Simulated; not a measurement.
# Bands, cutoff and cost in G0W0 for GaS (layers cut from the bulk crystal)

Aim: see how the G0W0 gap of GaS (layers cut from the bulk crystal) on PBE moves with empty bands and screening cutoff, and what each rung costs.

Calculated with an electronic-structure code; G0W0 on PBE, plane waves, PAW; PAW set soft_1.

**1. Starting point**

The cell holds 8 atoms: 4 S and 4 Ga. Its edges and angles: a = 3.593 Å, b = 3.593 Å, c = 47.900 Å, α = 90.0°, β = 90.0°, γ = 120.0°. It derives from GaS. Regions: layer 1, 4 atoms (2 S and 2 Ga); layer 2, 4 atoms (2 S and 2 Ga). Vacuum lies along c.

The structure was relaxed with PBE-D3(BJ). The runs that relaxed it are not among those shown. The Coulomb interaction is cut off across the vacuum.

**2. 180 empty bands, screening to 28 eV**

Now the one-shot GW correction: screening in the RPA, then the self-energy of the levels asked for. This step takes PAW set soft_1 files.

input.yaml reads:

```yaml
crystal:
  lattice:
    - [3.5926900727, 0.0, 0.0]
    - [-1.7963450364, 3.1113608709, 0.0]
    - [0.0, 0.0, 47.9]
  atoms:
    - { symbol: S, position: [0.6666666667, 0.3333333333, 0.3709528429] }
    - { symbol: Ga, position: [0.3333333333, 0.6666666667, 0.3937448396] }
    - { symbol: Ga, position: [0.3333333333, 0.6666666667, 0.4448805094] }
    - { symbol: S, position: [0.6666666667, 0.3333333333, 0.4675880382] }
    - { symbol: S, position: [0.3333333333, 0.6666666667, 0.5324119618] }
    - { symbol: Ga, position: [0.6666666667, 0.3333333333, 0.5551194906] }
    - { symbol: Ga, position: [0.6666666667, 0.3333333333, 0.6062551604] }
    - { symbol: S, position: [0.3333333333, 0.6666666667, 0.6290471571] }
  periodic: [true, true, false]
kpoints:
  mp_grid: { grid: [6, 6, 1] }
hamiltonian:
  xc: pbe
  pseudopotentials: { kind: paw, paw: { folder: soft_1 } }
scf:
  occupations: { method: fixed }
gw:
  n_empty_bands: 180
  ecut_chi: 28
  qp_bands: [v2, c2]
  qp_kpoints: band_edges
  screening: { model: contour_deformation }
```

Command:

```sh
$ dft run input.yaml --threads 4 --pin off --max-ram 17510MiB --backend cpu --events-out ev --progress --plain --runs-dir out
```

Numbers of over 12 decimals in the logs are rounded to 6 here.

Output:

```text
Engine: dft, aarch64-unknown-linux-gnu
Pseudopotentials: kind: paw
Pseudopotential: S, paw, valence charge 6, recommended cutoff 420 eV (normal), soft_1/S.paw
Pseudopotential: Ga, paw, valence charge 13, recommended cutoff 420 eV (normal), soft_1/Ga.paw
Functional definition: PBE
  parameter kappa = 0.804
  parameter beta = 0.066725
  exchange = pbe_x(kappa = kappa, mu = beta*pi^2/3)
  correlation = pbe_c(beta = beta)
Crystal: 8 atoms, lattice volume = 535.434 Å³
Basis set: ecut = 420 eV, 10265 PW (Γ)
Bands: 46, of which v1, the nominal top of the filled ones, is band 38 counted from 1 (37 counted from 0)
Symmetry: 12 space group operations
Space group: P-3m1 (ITA 164), of the structure as read, at distance tolerance 8.1e-5 Å
k-points: 7 of 36
Non-local potential: S, projectors of the file, l = 0: 2, l = 1: 2, l = 2: 1
Non-local potential: Ga, projectors of the file, l = 0: 2, l = 1: 2, l = 2: 3, l = 3: 1
PAW form: soft (Blöchl's): semilocal exchange-correlation on the pseudo side does not see the compensation charge
PAW one-centre angular grid: S, 110 points (default); XC on 64 Gauss nodes
PAW one-centre angular grid: Ga, 590 points (default); XC on 64 Gauss nodes
Initial density: superposition of atomic densities (neutral atoms: chi_scale 0, normalization atom)
Initial wavefunctions: pseudopotential atomic-orbital guess
Functional: x = pbe(κ = 0.804, μ = 0.219515), c = pbe(β = 0.066725)
SCF iter   1: F=—  HF=-18746.399576 eV  |F-HF|=—  |Δ(HF+E_count)|=         —  Δρ=2.49e-2  dr2=3.77e0  ethr=3.10e-3  ⟨swp⟩=6.7  Hψ=1451  notcnv=0  defer=38
preconditioner: auto → Resta (q_TF=auto, 1.970 Å⁻¹)  ε∞=2.0  [insulator: Δε(μ)=2.366 eV  Ē_g=13.835 eV  n_scr=30 (ndim 8)  ℏωp=14.0 eV  f_vac=0.665  ε∞_Penn≈2.0  vacuum switching on, ρ_ref=1.4e-2 e/Å³]
SCF iter   2: F=—  HF=-18745.593379 eV  |F-HF|=—  |Δ(HF+E_count)|=   8.06e-1  Δρ=1.31e-2  dr2=7.41e-1  ethr=3.10e-3  ⟨swp⟩=4.6  Hψ=794  notcnv=0  defer=41
SCF iter   3: F=—  HF=-18745.542488 eV  |F-HF|=—  |Δ(HF+E_count)|=   5.09e-2  Δρ=5.76e-3  dr2=1.69e-1  ethr=9.75e-4  ⟨swp⟩=4.3  Hψ=630  notcnv=0  defer=41
SCF iter   4: F=—  HF=-18745.531394 eV  |F-HF|=—  |Δ(HF+E_count)|=   1.11e-2  Δρ=1.56e-3  dr2=1.03e-2  ethr=2.23e-4  ⟨swp⟩=3.7  Hψ=749  notcnv=0  defer=42
SCF iter   5: F=—  HF=-18745.532967 eV  |F-HF|=—  |Δ(HF+E_count)|=   1.57e-3  Δρ=4.57e-4  dr2=8.25e-3  ethr=1.36e-5  ⟨swp⟩=4.1  Hψ=741  notcnv=0  defer=42
SCF iter   6: F=—  HF=-18745.531908 eV  |F-HF|=—  |Δ(HF+E_count)|=   1.06e-3  Δρ=2.12e-4  dr2=3.47e-4  ethr=1.09e-5  ⟨swp⟩=4.1  Hψ=450  notcnv=0  defer=42
SCF iter   7: F=—  HF=-18745.532016 eV  |F-HF|=—  |Δ(HF+E_count)|=   1.08e-4  Δρ=9.77e-5  dr2=6.31e-5  ethr=4.56e-7  ⟨swp⟩=3.3  Hψ=687  notcnv=0  defer=42
SCF iter   8: F=—  HF=-18745.532045 eV  |F-HF|=—  |Δ(HF+E_count)|=   2.88e-5  Δρ=2.97e-5  dr2=5.60e-6  ethr=8.30e-8  ⟨swp⟩=2.7  Hψ=663  notcnv=0  defer=41
SCF iter   9: F=—  HF=-18745.532049 eV  |F-HF|=—  |Δ(HF+E_count)|=   3.76e-6  Δρ=1.36e-5  dr2=1.53e-6  ethr=7.37e-9  ⟨swp⟩=3.4  Hψ=716  notcnv=0  defer=41
SCF iter  10: F=-18745.532048 eV  HF=-18745.532048 eV  |F-HF|=1.46e-8  |Δ(HF+E_count)|=   3.99e-7  Δρ=2.47e-6  dr2=4.10e-8  ethr=1.32e-10  ⟨swp⟩=19.3  Hψ=2199  notcnv=0
SCF 1 converged in 10 iterations: F = -18745.532048 eV  dr2 = 4.10e-8
  greatest PAW one-centre occupation: 0.995 electrons in one spin orbital (limit 2), on the Ga atom at site 6 (counted from 0), in its partial waves of l = 2
NSCF: frozen V_eff on 7 k-points
G₀W₀ screening: q 1/7
[... further progress lines ...]
SCF converged after 10 iterations
Free energy (F): -18745.532048 eV
Harris-Foulkes:  -18745.532048 eV  (|F-HF|=1.46e-8)
Internal energy: -18745.532048 eV  (E = F + TS)
E sigma→0 (E₀):  -18745.532048 eV
Fermi energy:    -5.975776 eV
--- Per-component energies (eV) ---
  E_band       = -1219.079471
  E_kinetic    = 867.844906
  E_local      = -339626.430613  (includes V_loc(G=0)·N_el)
  E_nonlocal   = -233.490501
  E_hartree    = 169996.400166
  E_xc         = -607.602656
  E_vxc        = -552.839501  (∫ρ·V_xc dr)
  E_paw        = -10400.403991  (= ΣΔE_a)
  E_vpaw       = -1666.969333  (= ΣTr[D̂ρ^β])
  E_aug_tail   = -0.000848  (compensation charges beyond the density's cutoff)
  E_ewald      = 161258.151490
  E_smearing   = -0.000000  (= −TS)
  E_closure    = -0.000000  (closes the sum)
  Σ components = -18745.532048   (vs F -18745.532048, Δ=0.00e0)
--- Band table (eV; the first three rows and the last of 7) ---
  k-point 0: bands = [... 34 lower, -6.9814, -6.9814, -6.6797, -5.9758, -3.7804, -3.4104, -2.6735, -2.5629, ... 4 higher]
  k-point 1: bands = [... 34 lower, -7.3745, -7.3232, -6.4379, -6.0031, -2.7713, -2.6500, -2.4264, -2.2784, ... 4 higher]
  k-point 2: bands = [... 34 lower, -7.9604, -7.8935, -6.7347, -6.6842, -3.6352, -3.3633, -3.1517, -2.9554, ... 4 higher]
  k-point 6: bands = [... 34 lower, -7.9203, -7.9203, -7.5327, -7.5327, -3.6716, -3.4078, -2.3837, -2.3837, ... 4 higher]
  ° read free of the cell's end (the report's vacuum.weakly_bound_levels)
--- G₀W₀: contour deformation, 5 samples at zero and on the imaginary axis and 2 off it, 36 q-points, 180 empty bands' worth ---
  eigenvalues of the whole cell's RPA ε∞ on this k-mesh (on a slab, of 1 + 4πα/V) = 1.2580, 2.9294, 2.9294; static W/v taken at q = 0 is 0.474401
  gw.qp_kpoints: band_edges: 7 of 7 stored k-points solved, in 2 passes; an edge of the gap read off the rows below is read off those points alone
    ik  band        ε_KS         Σx   Σc(E_QP)       V_xc       Z   E_QP_lin       E_QP  E_QP is
     0    37     -6.6797   -16.3321     2.0553   -13.9078  0.7667    -7.0511    -7.0487  root
     0    38     -5.9758   -16.8257     1.8949   -14.7574  0.7743    -6.1495    -6.1491  root
     0    39     -3.7804   -10.2727    -3.1092   -14.5125  0.7964    -2.6317    -2.6499  root
     0    40     -3.4104   -10.4512    -3.1524   -14.8318  0.7913    -2.1585    -2.1822  root
     1    37     -6.4379   -16.5755     2.0643   -14.2187  0.7700    -6.7318    -6.7305  root
     1    38     -6.0031   -17.1181     2.0122   -14.9337  0.7734    -6.1758    -6.1754  root
     1    39     -2.7713   -10.6180    -3.2638   -15.2040  0.7846    -1.4175    -1.4491  root
     1    40     -2.6500   -10.4175    -3.3094   -15.0700  0.7835    -1.2726    -1.3070  root
     2    37     -6.7347   -16.6507     2.1063   -14.2953  0.7685    -6.9848    -6.9838  root
     2    38     -6.6842   -16.7477     2.1026   -14.4001  0.7692    -6.9301    -6.9292  root
     2    39     -3.6352    -7.6108    -3.1727   -11.5266  0.7960    -2.8842    -2.8921  root
     2    40     -3.3633    -7.9485    -3.1890   -11.9548  0.7917    -2.5355    -2.5460  root
     3    37     -7.6078   -15.9468     2.2163   -13.3555  0.7601    -7.9857    -7.9828  root
     3    38     -7.3460   -16.1121     2.1287   -13.6619  0.7658    -7.6693    -7.6674  root
     3    39     -3.8681    -8.2063    -3.0414   -11.9198  0.7943    -3.1898    -3.1960  root
     3    40     -3.7104    -8.9284    -3.0777   -13.0120  0.7947    -2.6900    -2.7045  root
     4    37     -6.4659   -16.8365     2.0872   -14.5134  0.7706    -6.7026    -6.7018  root
     4    38     -6.3735   -17.0556     2.1075   -14.7446  0.7707    -6.5776    -6.5770  root
     4    39     -2.5801    -8.1099    -3.3033   -12.2987  0.7852    -1.6800    -1.6946  root
     4    40     -2.4586    -8.4554    -3.3274   -12.7298  0.7824    -1.4939    -1.5116  root
     5    37     -7.3081   -16.2917     2.2006   -13.7723  0.7640    -7.6288    -7.6269  root
     5    38     -7.0792   -16.4708     2.1314   -14.0708  0.7682    -7.3491    -7.3479  root
     5    39     -3.2088    -8.2327    -3.1002   -12.0396  0.7877    -2.4944    -2.5022  root
     5    40     -3.1442    -8.2581    -3.1046   -12.0841  0.7869    -2.4145    -2.4228  root
     6    37     -7.5327   -16.4088     2.2573   -13.8624  0.7656    -7.8233    -7.8218  root
     6    38     -7.5327   -16.4088     2.2573   -13.8624  0.7656    -7.8233    -7.8218  root
     6    39     -3.6716    -7.1625    -3.0624   -10.8056  0.7933    -3.0861    -3.0909  root
     6    40     -3.4078    -7.5337    -3.1094   -11.2724  0.7893    -2.7723    -2.7784  root
```

It took 82 s on 4 threads of Arm Neoverse V2, shared host; peak memory 1.7 GiB; 5.2 min of CPU time.

Numbers from this step:

- bands summed: 218
- plane waves in the screening matrix: 203
- q-points in the mesh: 36
- G0W0 gap on the mesh: 2.953 eV
- k of the valence top: 0, 0, 0
- k of the conduction bottom: 0, -0.5, 0
- starting gap on the mesh: 2.108 eV
- Z at the valence top: 0.7743
- Z at the conduction bottom: 0.7943
- least direct G0W0 gap on the computed points: 3.499 eV

The gap on the mesh goes from 2.11 eV to 2.95 eV, a correction of +0.85 eV. Between the two edge states, bare exchange in place of the xc potential would open the gap by 5.78 eV, and correlation takes back 4.94 eV.

**3. 429 empty bands, screening to 50 eV**

Another rung: the empty bands reach about as high as the screening cutoff, so the two stay in balance.

Edit input.yaml of step 2 so:

```diff
@@ -22,5 +22,6 @@
   occupations: { method: fixed }
+  convergence: { dr2_threshold: 1.0e-10 }
 gw:
-  n_empty_bands: 180
-  ecut_chi: 28
+  n_empty_bands: 429
+  ecut_chi: 50.0
   qp_bands: [v2, c2]
```

Output:

```text
[...]
Crystal: 8 atoms, lattice volume = 535.434 Å³
Basis set: ecut = 420 eV, 10265 PW (Γ)
Bands: 46, of which v1, the nominal top of the filled ones, is band 38 counted from 1 (37 counted from 0)
Symmetry: 12 space group operations
[...]
k-points: 7 of 36
[...]
SCF iter   1: F=—  HF=-18746.399576 eV  |F-HF|=—  |Δ(HF+E_count)|=         —  Δρ=2.49e-2  dr2=3.77e0  ethr=3.10e-3  ⟨swp⟩=6.7  Hψ=1451  notcnv=0  defer=38
[...]
SCF iter  14: F=-18745.532048 eV  HF=-18745.532048 eV  |F-HF|=2.73e-10  |Δ(HF+E_count)|=  1.46e-10  Δρ=6.04e-8  dr2=5.24e-11  ethr=1.00e-12  ⟨swp⟩=20.0  Hψ=1883  notcnv=0
SCF 1 converged in 14 iterations: F = -18745.532048 eV  dr2 = 5.24e-11
[...]
NSCF: frozen V_eff on 7 k-points
G₀W₀ screening: q 1/7
[... further progress lines ...]
SCF converged after 14 iterations
Free energy (F): -18745.532048 eV
[...]
Internal energy: -18745.532048 eV  (E = F + TS)
E sigma→0 (E₀):  -18745.532048 eV
Fermi energy:    -5.975799 eV
[...]
--- Band table (eV; the first three rows and the last of 7) ---
  k-point 0: bands = [... 34 lower, -6.9814, -6.9814, -6.6797, -5.9758, -3.7804, -3.4104, -2.6735, -2.5629, ... 4 higher]
  k-point 1: bands = [... 34 lower, -7.3745, -7.3232, -6.4380, -6.0031, -2.7713, -2.6501, -2.4264, -2.2784, ... 4 higher]
  k-point 2: bands = [... 34 lower, -7.9604, -7.8935, -6.7347, -6.6842, -3.6352, -3.3633, -3.1517, -2.9554, ... 4 higher]
  k-point 6: bands = [... 34 lower, -7.9203, -7.9203, -7.5327, -7.5327, -3.6716, -3.4078, -2.3837, -2.3837, ... 4 higher]
  ° read free of the cell's end (the report's vacuum.weakly_bound_levels)
[...]
bands read: the sum over 467 bands ends inside a degenerate multiplet in 1 slot, whose members it reads at an even weight; the widest, k=0: bands 467 to 468 (counted from 1) at 1/2 each
[...]
0    37     -6.6797   -16.3321     1.8430   -13.9078  0.7604    -7.2670    -7.2610  root
     0    38     -5.9758   -16.8256     1.6458   -14.7574  0.7666    -6.4007    -6.3982  root
     0    39     -3.7804   -10.2727    -3.3405   -14.5125  0.7892    -2.8705    -2.8811  root
     0    40     -3.4104   -10.4511    -3.4103   -14.8318  0.7837    -2.4264    -2.4401  root
     1    37     -6.4380   -16.5755     1.8192   -14.2187  0.7633    -6.9802    -6.9755  root
     1    38     -6.0031   -17.1181     1.7451   -14.9336  0.7658    -6.4452    -6.4425  root
     1    39     -2.7713   -10.6180    -3.5486   -15.2040  0.7770    -1.7159    -1.7340  root
     1    40     -2.6501   -10.4174    -3.5997   -15.0700  0.7760    -1.5779    -1.5973  root
[...]
6    37     -7.5327   -16.4088     1.9838   -13.8624  0.7597    -8.1011    -8.0953  root
     6    38     -7.5327   -16.4088     1.9838   -13.8624  0.7597    -8.1011    -8.0953  root
     6    39     -3.6716    -7.1625    -3.2250   -10.8055  0.7906    -3.2513    -3.2536  root
     6    40     -3.4078    -7.5337    -3.2801   -11.2723  0.7863    -2.9462    -2.9492  root
```

Run time: 4.3 min. Hardware: 4 threads; peak memory 3.8 GiB.

This step gave:

- bands summed: 467
- plane waves in the screening matrix: 415
- q-points in the mesh: 36
- G0W0 gap on the mesh: 3.025 eV
- k of the valence top: 0, 0, 0
- k of the conduction bottom: 0, -0.5, 0
- starting gap on the mesh: 2.108 eV
- Z at the valence top: 0.7666
- Z at the conduction bottom: 0.7904
- least direct G0W0 gap on the computed points: 3.517 eV

Against the run with 6×6×1 mesh, 180 empty bands, screening to 28 eV, PAW set soft_1 files, the gap moves by +0.07 eV.

**4. Convergence and cost**

Times are wall times on 4 threads of Arm Neoverse V2, shared host, good to a factor of about two.

```tsv
mesh	files	frequency	bands summed	cutoff (eV)	start (eV)	G0W0 (eV)	time	host memory (GiB)
6×6×1	PAW set soft_1	contour deformation	218	28	2.108	2.953	82 s	1.7
6×6×1	PAW set soft_1	contour deformation	467	50	2.108	3.025	4.3 min	3.8
```

How the two edges are built up, in eV (the quasiparticle level is the starting level plus Σx plus Σc less Vxc):

```tsv
run	edge	start	Σx	Σc	Vxc	Z	QP
218 bands	valence top	-5.98	-16.83	1.89	-14.76	0.77	-6.15
218 bands	conduction bottom	-3.87	-8.21	-3.04	-11.92	0.79	-3.20
467 bands	valence top	-5.98	-16.83	1.65	-14.76	0.77	-6.40
467 bands	conduction bottom	-3.87	-8.21	-3.22	-11.92	0.79	-3.37
```

**5. Outcome**

| Quantity | Value |
| --- | --- |
| 218 bands, 28 eV | 2.953 eV |
| 467 bands, 50 eV | 3.025 eV |
| estimated limit in bands and cutoff | 3.09 eV |
| mesh and start | 6×6×1, PBE |

**Reading.** A line in one over the bands through the two rungs gives 3.09 eV, +0.06 eV from the top rung; with two points alone it is an unchecked estimate. The rungs stand 0.14 eV (218 bands) and 0.06 eV (467 bands) from it. From 218 to 467 bands the gap moves by +0.07 eV while the time grows 3.2-fold. Σc changes by −0.25 eV at the valence top and −0.18 eV at the conduction bottom, so the levels themselves move more than the gap between them. The mesh in the plane is coarse for a sheet; gap and any exciton binding can still move on denser ones. The many-body steps are scalar-relativistic: spin-orbit coupling is not in them.

[Paths, hosts, dates, memory and timing lines, banners, echoed tables and standing remarks are left out of the program output.]

[Logs are printed without paths, hosts, clocks, repeated set-up lines and the standing remarks that a program may print on its own settings, such as how far it seeks lower states.]

[Runs of the session that timed out or met a known fault of the program may be left out.]

[Cells called generated may have been cut or substituted from an entry of the Crystallography Open Database or the Materials Project.]

[Hosts, paths, dates, database ids (printed as entryN), source tags and the programs' standing remarks are cut or masked in the printed files.]
